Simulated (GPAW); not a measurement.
# Bands by layer and vacuum level of the (110) face of fcc Sr (8-atom slab), part 3 of 3

Aim: the bands that angle-resolved photoemission would see on the (110) face of fcc Sr (8-atom slab), and the vacuum level.

GPAW 26.7.0; DFT, PBEsol, PAW datasets of GPAW, plane waves, scalar-relativistic.

So far, work function, upper face (eV): step 2 (relaxation) 2.60; step 3 (bands by layer) 2.61.

**4. Other settings: mixer = [0.02, 5, 100]**

This step: DFT, PBEsol, PAW datasets of GPAW, plane waves, scalar-relativistic; changed: mixer = [0.02, 5, 100] (GPAW 26.7.0).

Some settings are changed to see whether the read-outs move.

Contents of run.py:

```python
import json
import numpy as np
from ase import Atoms
from ase.parallel import paropen
from gpaw import GPAW, PW, FermiDirac, Mixer, MixerDif, setup_paths

setup_paths.insert(0, '.')
atoms = Atoms(['Sr', 'Sr', 'Sr', 'Sr', 'Sr', 'Sr', 'Sr', 'Sr'],
              cell=[[6.0847, 0.0, 0.0], [0.0, 4.302533, 0.0], [0.0, 0.0, 28.058864]],
              scaled_positions=[[1.0, 0.0, 0.757325], [0.5, 0.5, 0.68602], [1.0, 0.0, 0.612033], [0.5, 0.5, 0.538335], [1.0, 0.0, 0.461665], [0.5, 0.5, 0.38785], [1.0, -0.0, 0.313972], [0.5, 0.5, 0.242831]],
              pbc=(True, True, True))
params = dict(mode=PW(420),
              xc='PBEsol',
              kpts={'size': (6, 10, 1), 'gamma': True},
              occupations=FermiDirac(0.05),
              nbands=-24,
              maxiter=200,
              txt='gs.txt',
              mixer=Mixer(0.02, 5, 100))
atoms.calc = calc = GPAW(**params)
atoms.get_potential_energy()
ef = calc.get_fermi_level()
nk, ns = len(calc.get_ibz_k_points()), calc.get_number_of_spins()
out = dict(free=atoms.get_potential_energy(force_consistent=True), ef=ef, nel=calc.get_number_of_electrons(), cell=atoms.cell[:], frac=atoms.get_scaled_positions(wrap=False),
           eig=[[calc.get_eigenvalues(k, s) for k in range(nk)] for s in range(ns)], forces=atoms.get_forces(apply_constraint=False))
out['v'] = calc.get_electrostatic_potential().mean(axis=(0, 1))
dos = calc.dos(shift_fermi_level=False)
e = ef + np.arange(-30, 12, 0.05)
out['e'], out['dos'] = e - ef, dos.raw_dos(e, width=0.15)
with paropen('out.json', 'w') as f:
    json.dump(out, f, default=lambda a: a.tolist())
```

Run with:

```sh
$ gpaw-setup -f PBEsol Sr > setup.log
$ OMP_NUM_THREADS=1 mpirun -n 4 gpaw python run.py > run.log
```

Numbers of over 12 decimals in the logs are rounded to 6 here.

Output:

```text
__  _  _
 | _ |_)|_||  |
 |__||  | ||/\| - 26.7.0

units:  Angstrom and eV
cores:  4
OpenMP: True

Versions:

Paths:

Git-hashes:

OMP_NUM_THREADS: 1

Environment variables:
  GPAW_CPUPY:          False
  GPAW_DEBUG:          False
  GPAW_MPI_BACKEND:    cgpaw
  GPAW_MPI_OPTIONS:    None
  GPAW_NO_C_EXTENSION: False
  GPAW_NO_GPU_MPI:     False
  GPAW_TRACE:          False
  GPAW_USE_GPUS:       False

Input parameters:
  mode=PW(ecut=420.0),
  kpts=MonkhorstPack(size=(6, 10, 1), gamma=True),
  maxiter=200,
  mixer=Pulay(name='pulay', nmaxold=5, beta=0.02, weight=100, sigma=0.015, g_ss=None),
  nbands=-24,
  occupations=Occupations(name='fermi-dirac', width=0.05, fixmagmom=False),
  xc=XC(name='PBEsol')

Diagonalizing LCAO Hamiltonian
Converting LCAO to pw mode
    .--------------.
   /|              |
  / |              |
 *  |              |
 |  |              |
 |  |              |
 |  |              |
 |  |              |
 |  |              |
 |  |              |
 |  |              |
 Sr |              |
 |  |     Sr       |
 |  |              |
 |  |              |
 |  |              |
 Sr |              |
 |  |     Sr       |
 |  |              |
 |  |              |
 |  |              |
 Sr |              |
 |  |     Sr       |
 |  |              |
 |  |              |
 |  |              |
 Sr |              |
 |  |     Sr       |
 |  |              |
 |  |              |
 |  |              |
 |  |              |
 |  |              |
 |  |              |
 |  .--------------.
 | /              /
 |/              /
 *--------------*

Atoms  # Å, Bohr magnetons
|   | symbol |        x |        y |         z |    initial magnetic moments |
|---|--------|----------|----------|-----------|-----------------------------|
| 0 |     Sr | 6.084700 | 0.000000 | 21.249679 | ( 0.0000,  0.0000,  0.0000) |
| 1 |     Sr | 3.042350 | 2.151267 | 19.248942 | ( 0.0000,  0.0000,  0.0000) |
| 2 |     Sr | 6.084700 | 0.000000 | 17.172951 | ( 0.0000,  0.0000,  0.0000) |
| 3 |     Sr | 3.042350 | 2.151267 | 15.105069 | ( 0.0000,  0.0000,  0.0000) |
| 4 |     Sr | 6.084700 | 0.000000 | 12.953795 | ( 0.0000,  0.0000,  0.0000) |
| 5 |     Sr | 3.042350 | 2.151267 | 10.882630 | ( 0.0000,  0.0000,  0.0000) |
| 6 |     Sr | 6.084700 | 0.000000 |  8.809698 | ( 0.0000,  0.0000,  0.0000) |
| 7 |     Sr | 3.042350 | 2.151267 |  6.813562 | ( 0.0000,  0.0000,  0.0000) |

Unit cell  # Å
| periodic |        x |        y |         z |   lengths |    angles |
|----------|----------|----------|-----------|-----------|-----------|
|      yes | 6.084700 | 0.000000 |  0.000000 |  6.084700 | 90.000000 |
|      yes | 0.000000 | 4.302533 |  0.000000 |  4.302533 | 90.000000 |
|      yes | 0.000000 | 0.000000 | 28.058864 | 28.058864 | 90.000000 |

Number of symmetries: 4
Symmetry operations  # r_c * U_cc + t_c -> r_c
|   | kind |            matrix            |
|---|------|------------------------------|
| 0 |  E   |  1, 0, 0,  0, 1, 0,  0, 0, 1 |
| 1 |  σ   |  1, 0, 0,  0,-1, 0,  0, 0, 1 |
| 2 |  σ   | -1, 0, 0,  0, 1, 0,  0, 0, 1 |
| 3 |  C2  | -1, 0, 0,  0,-1, 0,  0, 0, 1 |

BZ-sampling:
  Number of BZ points: 60
  Number of IBZ points: 24

  Monkhorst-Pack size: [6, 10, 1]
  Monkhorst-Pack shift: [0.083333, 0.05, 0.0]

K-points  # in reciprocal-cell coordinates
|     |                                coordinates |     weight |
|-----|--------------------------------------------|------------|
|   0 | (  0.00000000,   0.00000000,   0.00000000) | 0.01666667 |
|   1 | (  0.00000000,   0.10000000,   0.00000000) | 0.03333333 |
|   2 | (  0.00000000,   0.20000000,   0.00000000) | 0.03333333 |
|   3 | (  0.00000000,   0.30000000,   0.00000000) | 0.03333333 |
|   4 | (  0.00000000,   0.40000000,   0.00000000) | 0.03333333 |
|   5 | (  0.00000000,   0.50000000,   0.00000000) | 0.01666667 |
|   6 | (  0.16666667,   0.00000000,   0.00000000) | 0.03333333 |
|   7 | (  0.16666667,   0.10000000,   0.00000000) | 0.06666667 |
|   8 | (  0.16666667,   0.20000000,   0.00000000) | 0.06666667 |
|   9 | (  0.16666667,   0.30000000,   0.00000000) | 0.06666667 |
| ... |                                            |            |
|  23 | (  0.50000000,   0.50000000,   0.00000000) | 0.01666667 |

Plane wave coefficients: 14402
Cutoff: 420.0 eV

Spin-components: 1 (collinear spins)
Bands:           64
Projectors:      40
Spin-degeneracy: 2
Datatype:        complex128

  Storage: CPU
  Wave functions: 353_771_520 bytes (88_442_880 per core)
  Projectors: 121_608_960 bytes (30_402_240 per core)

Parallelization:
  kpt:    4
  domain: 1
  band:   1

Density:
  Valence electrons: 80.0
  Components: 1
  Grid points: [ 30  21 135]
  Charge: 0.0  # |e|

Potential:
  Grid points: [ 30  21 135]

species:
  Sr:
    name:    Strontium
    Z:       38.0
    valence: 10
    core:    28
    charge:  0.0  # [|e|]
    compensation charges:
      type: gauss
      rc: 0.40  # [Å]
      lmax: 2
    cutoffs:
      filter: 2.39  # [Å]
      core: 1.85  # [Å]
    projectors
    | kind |    occ | energy [eV] | rcut [Å] |
    |------|--------|-------------|----------|
    |   4s |  2.000 |     -40.857 |    1.291 |
    |   5s |  2.000 |      -3.535 |    1.291 |
    |   4p |  6.000 |     -22.811 |    1.291 |
    |    p |        |       4.401 |    1.291 |
    |    d |        |       0.000 |    1.254 |

    Using partial waves for Sr as LCAO basis

Reference energy: -691556.685160  # eV

eigensolver:
  PPCG
  Converge bands: occupied
  niter=2

density mixing:
  Pulay-Mixer
  Linear mixing parameters: 0.02
  Old densities: 5
  Fourier metric: weight=100, sigma=0.015

occupation numbers:
  Fermi-Dirac:
    width: 0.0500  # eV

poisson solver:
  ecut: 3360.0  # eV

xc functional:
  name: PBEsol with 2 nearest neighbor stencil

Initialization done in: 2.072 s

convergence criteria:
- Maximum [total energy] change in last 3 cyles: 0.0005 eV / valence electron
- Maximum integral of absolute [dens]ity change: 0.0001 electrons / valence electron
- Maximum integral of absolute [eigenst]ate change: 4e-08 eV^2 / valence electron
maximum number of iterations: 200

SCF iterations
|iter     |     time |      energy | eigst |  dens |
|---------|----------|-------------|-------|-------|
|iter:   1|       0s |  -12.696944 | +0.09 |       |
|iter:   2|      11s |  -13.867243 | -1.04 | -1.46 |
|iter:   3|      22s |  -14.154143 | -1.66 | -1.42 |
|iter:   4|      33s |  -14.106691 | -2.34 | -1.37 |
|iter:   5|      44s |  -13.625915 | -2.45 | -1.39 |
|iter:   6|      54s |  -13.588522 | -3.22 | -1.55 |
|iter:   7|      65s |  -13.522068 | -3.68 | -1.57 |
|iter:   8|      76s |  -13.502682 | -3.11 | -1.66 |
|iter:   9|      87s |  -13.419881 | -2.86 | -1.69 |
|iter:  10|      98s |  -13.419336 | -4.32 | -2.00 |
|iter:  11|     109s |  -13.419785c| -5.52 | -2.02 |
|iter:  12|     119s |  -13.421901c| -5.23 | -2.03 |
|iter:  13|     130s |  -13.430101c| -4.06 | -2.08 |
|iter:  14|     141s |  -13.430685c| -5.55 | -2.27 |
|iter:  15|     152s |  -13.432675c| -4.94 | -2.29 |
|iter:  16|     162s |  -13.433399c| -5.72 | -2.45 |
|iter:  17|     173s |  -13.434496c| -5.10 | -2.54 |
|iter:  18|     184s |  -13.434790c| -5.66 | -2.93 |
|iter:  19|     195s |  -13.434797c| -6.71 | -3.20 |
|iter:  20|     206s |  -13.434853c| -6.86 | -3.25 |
|iter:  21|     216s |  -13.434872c| -6.58 | -3.36 |
|iter:  22|     227s |  -13.434883c| -7.28 | -3.44 |
|iter:  23|     238s |  -13.434896c| -8.10c| -3.46 |
|iter:  24|     249s |  -13.434913c| -7.69c| -3.50 |
|iter:  25|     259s |  -13.434916c| -7.49c| -3.56 |
|iter:  26|     270s |  -13.434915c| -7.94c| -3.65 |
|iter:  27|     279s |  -13.434916c| -7.59c| -3.73 |
|iter:  28|     290s |  -13.434920c| -8.10c| -3.79 |
|iter:  29|     301s |  -13.434926c| -8.08c| -3.87 |
|iter:  30|     306s |  -13.434926c| -8.07c| -3.95 |
|iter:  31|     311s |  -13.434924c| -7.56c| -3.98 |
|iter:  32|     316s |  -13.434924c| -8.05c| -4.02c|

Converged in 32 steps
SCF loop duration: 325.688 s (10.178 s/step)
Energy contributions relative to reference atoms: (reference = -691556.685160)

Energy contributions:
  Kinetic:         -12.070132
  Coulomb:          23.535853
  Zero:             -1.249692
  External:          0.000000
  Xc:              -23.601896
  Entropy:          -0.098114
  Spinorbit:         0.000000
  ----------------------------
  Free energy:     -13.483980
  Extrapolated:    -13.434924

dipole moment: (-95.777953, -67.725246, 0.000218)  # |e|*Ang

Fermi level: 1.120
Eigenvalues  # (at kpt = [0.000, 0.000, 0.000])
| band index |      eig [eV] | occ [0-2] |
|------------|---------------|-----------|
|          0 |       -36.029 |     2.000 |
|        ... |               |           |
|         32 |        -2.435 |     2.000 |
|         33 |        -2.086 |     2.000 |
|         34 |        -1.500 |     2.000 |
|         35 |        -0.761 |     2.000 |
|         36 |         0.061 |     2.000 |
|         37 |         0.561 |     2.000 |
|         38 |         0.806 |     1.996 |
|         39 |         0.872 |     1.986 |
|         40 |         1.321 |     0.035 |
|         41 |         1.330 |     0.030 |
|         42 |         1.513 |     0.001 |
|         43 |         1.816 |     0.000 |
|         44 |         1.854 |     0.000 |
|         45 |         1.946 |     0.000 |
|         46 |         1.974 |     0.000 |
|         47 |         1.995 |     0.000 |
|        ... |               |           |
|         63 |         3.848 |     0.000 |

No gap
No difference between direct/indirect transitions

Forces  # eV/Ang
|       x |       y |        z |
|---------|---------|----------|
| 0.00000 | 0.00000 |  0.01504 |  # Sr   0
| 0.00000 | 0.00000 | -0.03137 |  # Sr   1
| 0.00000 | 0.00000 |  0.00535 |  # Sr   2
| 0.00000 | 0.00000 | -0.06917 |  # Sr   3
| 0.00000 | 0.00000 |  0.06684 |  # Sr   4
| 0.00000 | 0.00000 |  0.00236 |  # Sr   5
| 0.00000 | 0.00000 |  0.03257 |  # Sr   6
| 0.00000 | 0.00000 | -0.02104 |  # Sr   7

Force computation time: 1.081  # s
```

Run time: 5.5 min. Hardware: 4 MPI ranks of Arm Neoverse V1, shared host.

This step gave:

* Fermi energy: 1.120 eV
* work function, upper face: 2.608 eV
* work function, lower face: 2.608 eV

The DOS has structure finer than the step of the table below, so its rows give means over 0.5 eV, whole bins alone (the curve runs from -20.6 to 1.75 eV). Peaks (eV: height): -19.15: 42.8, -18.55: 112, 0.45: 20.9.

The DOS by E, zero at the Fermi level; means over each step:

```
E (eV)  DOS (states/eV/cell)
 -20.0                     0
 -19.5                  4.50
 -19.0                  21.6
 -18.5                  68.6
 -18.0                  1.33
 -17.5                     0
 -17.0                     0
 -16.5                     0
 -16.0                     0
 -15.5                     0
 -15.0                     0
 -14.5                     0
 -14.0                     0
 -13.5                     0
 -13.0                     0
 -12.5                     0
 -12.0                     0
 -11.5                     0
 -11.0                     0
 -10.5                     0
 -10.0                     0
  -9.5                     0
  -9.0                     0
  -8.5                     0
  -8.0                     0
  -7.5                     0
  -7.0                     0
  -6.5                     0
  -6.0                     0
  -5.5                     0
  -5.0                     0
  -4.5                     0
  -4.0               0.00360
  -3.5                 0.575
  -3.0                  1.68
  -2.5                  2.66
  -2.0                  3.60
  -1.5                  5.01
  -1.0                  6.97
  -0.5                  7.33
   0.0                  11.1
   0.5                  19.5
   1.0                  18.9
   1.5                  13.1
```

The two runs compared:

| quantity | this run | base run | difference |
| --- | --- | --- | --- |
| work function, upper face (eV) | 2.6083 | 2.6068 | 0.00150 |
| work function, lower face (eV) | 2.6083 | 2.6068 | 0.00150 |
| DOS at the Fermi level (states/eV/cell) | 11.723 | 11.722 | 0.00100 |

The work function move by 0.00 eV at most against the base run, and the converged energy is the same to the last digits.

**5. Results**

| Item | Value |
| --- | --- |
| work function | 2.61 eV |
| states held at the top | 0.50 eV at Y (48 % on each face); 0.96 eV at Γ (45 % on each face); 1.01 eV at Γ (45 % on each face); 1.24 eV at X (47 % on each face) |

The Fermi level of the (110) face of fcc Sr (8-atom slab) lies 2.61 eV below the vacuum. 4 levels of weight over 0.3 between −3.0 and 1.9 eV at the labelled points keep to the outer layers (over 36 % in the top region, under 6 % in the middle), as surface states do (in so thin a slab a quantum-well level with a node in the middle can look the same); of these the nearest to the zero is at 0.50 eV (Y), an empty state that only inverse or two-photon photoemission would see. Small or evenly spaced maxima in the DOS and spectra can be ripples of the k-mesh or the slab's few quantum-well levels.

[Logs are printed without paths, hosts, clocks, repeated set-up lines and the standing remarks that a program may print on its own settings, such as how far it seeks lower states.]

[Hosts, paths, dates, database ids (printed as entryN), source tags and the programs' standing remarks are cut or masked in the printed files.]

[Maps of the electrostatic potential energy from the unnamed code leave out the sawtooth potential of an applied field or a dipole correction, so their vacuum need not be flat; work functions include it.]
